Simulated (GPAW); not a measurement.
## TiSe2 (model structure) sheet: optical absorption

A sheet has no bulk dielectric constant, so the results for TiSe2 (model structure) are given per area. The cell was made here by substitution or stacking, whether or not such a phase is known. The cell given below was relaxed beforehand with the unnamed code.

Method: DFT, PBE, plane-wave PAW (GPAW data sets), scalar-relativistic, RPA, optical limit, in GPAW 26.7.0.

Most raw output is cut from this account.

## 1. Starting point

The cell holds 3 atoms: 2 Se and 1 Ti. Its edges and angles: a = 3.537 Å, b = 3.537 Å, c = 19.415 Å, α = 90.0°, β = 90.0°, γ = 60.0°. All Te replaced by Se in a single layer of TiTe2. Vacuum lies along c.

## 2. Ground state

The self-consistent density comes first; it also tells whether there is a gap, which decides the occupations and the need for a Drude term.

This step: DFT, PBE, plane-wave PAW (GPAW data sets), scalar-relativistic, ground state (GPAW 26.7.0).

gs.py reads:

```python
from ase import Atoms
from ase.dft.bandgap import bandgap
from gpaw import GPAW, PW, FermiDirac

atoms = Atoms(['Se', 'Se', 'Ti'],
              cell=[[3.53699601, 0.00000000, 0.00000000],
                    [1.76849801, 3.06312839, 0.00000000],
                    [0.00000000, 0.00000000, 19.41534880]],
              scaled_positions=[[1.00000000, 0.00000000, 0.57984641],
                                [0.66666667, 0.66666667, 0.42015359],
                                [0.33333333, 0.33333333, 0.50000000]],
              pbc=[True, True, False])
atoms.calc = GPAW(mode=PW(400), xc='PBE', kpts={'size': (7, 7, 1), 'gamma': True},
                  occupations=FermiDirac(0.05), maxiter=150, txt='gs.txt')
print('energy (eV)', atoms.get_potential_energy())
print('Fermi level (eV)', atoms.calc.get_fermi_level())
print('valence electrons', atoms.calc.get_number_of_electrons())
print('gap (eV)', bandgap(atoms.calc, output=None)[0])
print('direct gap (eV)', bandgap(atoms.calc, direct=True, output=None)[0])
atoms.calc.write('gs.gpw')
```

Started as:

```bash
OMP_NUM_THREADS=1 python gs.py
```

Wall time 33 s (1 thread of Arm Neoverse V2, shared host); peak memory 0.21 GiB.

Numbers from this step:

```
energy       : -16.93 eV
Fermi energy : -1.770 eV
electrons    : 24
```

There are states at the Fermi level within the smearing, so the occupations stay smeared and the carriers get a Drude term.

## 3. Bands for the response

The response needs many more empty bands than the density does.

This step: DFT, PBE, plane-wave PAW (GPAW data sets), scalar-relativistic, bands at fixed density (GPAW 26.7.0).

nscf.py reads:

```python
from ase.dft.bandgap import bandgap
from gpaw import GPAW, FermiDirac

calc = GPAW('gs.gpw').fixed_density(kpts={'size': (24, 24, 1), 'gamma': True}, nbands=37, convergence={'bands': 31},
                                    occupations=FermiDirac(0.05), txt='nscf.txt')
print('gap (eV)', bandgap(calc, output=None)[0])
print('direct gap (eV)', bandgap(calc, direct=True, output=None)[0])
calc.write('full.gpw', mode='all')
```

Started as:

```bash
OMP_NUM_THREADS=1 python nscf.py
```

It took 10 min on 1 thread; peak memory 1.1 GiB.

## 4. Dielectric function, RPA

Local fields let the induced charge screen the field inside the cell, which as a rule lowers ε, most along directions where the density is uneven.

This step: DFT, PBE, plane-wave PAW (GPAW data sets), scalar-relativistic, RPA, optical limit (GPAW 26.7.0).

df.py reads:

```python
from gpaw.response.df import DielectricFunction

df = DielectricFunction('full.gpw', frequencies={'type': 'nonlinear', 'domega0': 0.03, 'omega2': 8},
                        ecut=50,
                        eta=0.1,
                        nbands=31,
                        truncation='2D',
                        rate=0.2,
                        txt='df.txt')
for direction in ['x', 'z']:
    df.get_polarizability(xc='RPA', direction=direction, filename=f'df_{direction}.csv')
```

Started as:

```bash
OMP_NUM_THREADS=1 python df.py
```

It took 1.8 min on 1 thread; peak memory 1 GiB.

Read-outs, printed or worked out from the files:

- strongest absorbance peak: 3.618 eV
- peak absorbance: 13.35 %

Some rows of df_x.csv (energy; Re and Im without local fields; Re and Im with them):

```text
0.000000, 86.492902, -0.000000, 85.852292, -0.000000
0.366838, 2.731388, 17.120679, 2.267121, 17.000419
0.747880, 9.695667, 8.864678, 9.054035, 8.536555
1.143969, 4.292278, 19.528373, 5.050421, 18.514858
1.556014, -4.283790, 5.511990, -4.612135, 5.710960
1.984998, -0.468422, 2.790536, -0.867737, 2.839836
2.431988, 2.139188, 3.704642, 1.786886, 3.609983
2.898142, 2.262212, 3.359897, 1.895658, 3.188000
3.384719, 3.566095, 5.432898, 3.143148, 5.024843
3.893091, -0.742054, 5.484680, -0.550536, 5.036820
4.424758, -0.792039, 4.575203, -0.507587, 4.362723
4.981356, -1.908855, 3.157031, -1.806286, 3.286003
5.564682, -1.772549, 1.897197, -1.868071, 1.947949
6.176709, -0.796291, 1.183710, -0.906210, 1.123226
6.819608, 0.166225, 0.884398, -0.005288, 0.843993
7.495775, 0.279815, 1.760987, 0.070691, 1.663373
8.207861, 0.365634, 1.872709, 0.110548, 1.658952
8.958808, 0.130563, 2.232133, -0.105662, 1.810389
9.751884, -0.730145, 2.548561, -0.638779, 1.963822
```

The absorbance of the free sheet, E ∥ x by photon energy; read off at these points:

photon energy (eV), absorbance of the free sheet, E ∥ x (%) and a bar from the least value:
```
     0.80        4.4 ####
     1.00        7.9 ##############
     1.20       11.8 ##########################
     1.31       12.4 ###########################
     1.40       10.5 ######################
     1.60        4.7 #####
     1.80        5.1 ######
     2.00        3.4 #
     2.20        3.7 ##
     2.40        5.1 ######
     2.60        5.7 ########
     2.80        5.3 #######
     3.00        5.5 #######
     3.20        7.6 #############
     3.40       10.1 #####################
     3.60       13.3 ##############################
     3.64       13.3 ##############################
     3.80       11.7 #########################
     4.00       10.3 #####################
     4.20       10.4 ######################
     4.40       10.8 #######################
     4.60       10.9 #######################
     4.75       11.4 #########################
     4.80       11.0 #######################
     5.00        9.2 ##################
     5.20        8.7 #################
     5.40        8.2 ###############
     5.60        6.2 #########
     5.80        4.9 #####
     6.00        4.4 ####
     6.20        4.3 ####
     6.40        3.5 #
     6.60        3.0 
     6.80        3.5 #
     7.00        4.3 ####
     7.20        5.5 #######
     7.40        7.3 ############
     7.44        7.4 #############
     7.60        7.2 ############
     7.80        6.3 ##########
     8.00        7.7 ##############
     8.20        8.0 ##############
     8.40        8.3 ###############
     8.60        8.6 ################
     8.80        9.1 ##################
     9.00        9.5 ###################
     9.20        9.6 ###################
     9.40       10.5 ######################
     9.55       11.0 #######################
     9.60       11.0 #######################
     9.80       10.7 ######################
```

The Im polarisability per area has structure finer than the step of the table below, so its rows give means over 0.5 eV, whole bins alone (the curve runs from 0.619 to 9.96 eV). Peaks (eV: height): E ∥ x 1.14: 18.5, 3.59: 6.73; E ∥ z 6.02: 0.0871, 7.21: 0.0980, 7.79: 0.121.

The Im polarisability per area by photon energy; means over each step:

```tsv
photon energy (eV)	E ∥ x (Å)	E ∥ z (Å)
1.0	13.9	6.4e-4
1.5	9.39	0.00129
2.0	3.36	0.00411
2.5	3.41	0.00946
3.0	3.35	0.00550
3.5	5.73	0.00705
4.0	4.74	0.00993
4.5	4.29	0.00938
5.0	3.33	0.00987
5.5	2.22	0.0149
6.0	1.23	0.0613
6.5	0.859	0.0576
7.0	1.03	0.0771
7.5	1.57	0.0862
8.0	1.57	0.105
8.5	1.73	0.0776
9.0	1.82	0.0663
9.5	1.98	0.0932
```

The Re polarisability per area by photon energy:

```tsv
photon energy (eV)	E ∥ x (Å)	E ∥ z (Å)
0.75	9.11	0.382
1.00	10.9	0.383
1.25	0.973	0.385
1.50	-5.87	0.386
1.75	-0.991	0.389
2.00	-0.669	0.391
2.25	1.36	0.395
2.50	1.66	0.388
2.75	1.53	0.390
3.00	2.20	0.393
3.25	2.95	0.397
3.50	2.47	0.402
3.75	-0.189	0.404
4.00	-0.517	0.407
4.25	-0.410	0.409
4.50	-0.714	0.414
4.75	-1.37	0.421
5.00	-1.80	0.427
5.25	-1.56	0.438
5.50	-1.97	0.450
5.75	-1.63	0.473
6.00	-1.23	0.476
6.25	-0.900	0.446
6.50	-0.615	0.440
6.75	-0.125	0.459
7.00	0.185	0.474
7.25	0.423	0.447
7.50	0.0655	0.458
7.75	0.0116	0.466
8.00	0.236	0.430
8.25	0.105	0.429
8.50	0.00938	0.436
8.75	-0.0626	0.448
9.00	-0.109	0.467
9.25	-0.161	0.490
9.50	-0.330	0.521
9.75	-0.637	0.518
```

## 5. Outcome

```json
{
 "strongest absorbance peak": "3.62 eV",
 "peak absorbance": "13.3 %"
}
```

**Reading.** At this level (PBE, RPA) the TiSe2 sheet is metallic or nearly so and absorbs 3.8 % of green light at normal incidence. In the base run the highest peak of the absorbance, the carriers’ rise at the lowest energies apart, is 13.3 % of normally incident light, at 3.62 eV (E ∥ x, up to 10 eV). The carriers' damping of 0.2 eV is typed, not computed; it shapes the response at the lowest energies. The run has no spin polarisation; magnetic order or correlation, untested here, could change the spectrum. The sum runs over mesh points, so small or evenly spaced maxima can still be ripples of the mesh. The curves end at 10 eV, about where the summed bands run out. GPAW gives the polarisability directly, with the Coulomb interaction cut off across the sheet. In this version of GPAW the matrix elements of the optical limit are incomplete, which can lower ε − 1 by up to a tenth where first-row anions or d states rule, and shift it by more in d metals. GPAW's carrier term has the form −ωp²/(ω + i·rate)², which damps like twice the rate and fails at low energy, so the curves leave the lowest energies out.

[Machine, clock and banner lines and Python warnings are left out of the logs.]

[Logs are printed without paths, hosts, clocks, repeated set-up lines and the standing remarks that a program may print on its own settings, such as how far it seeks lower states.]

[Hosts, paths, dates, database ids (printed as entryN), source tags and the programs' standing remarks are cut or masked in the printed files.]
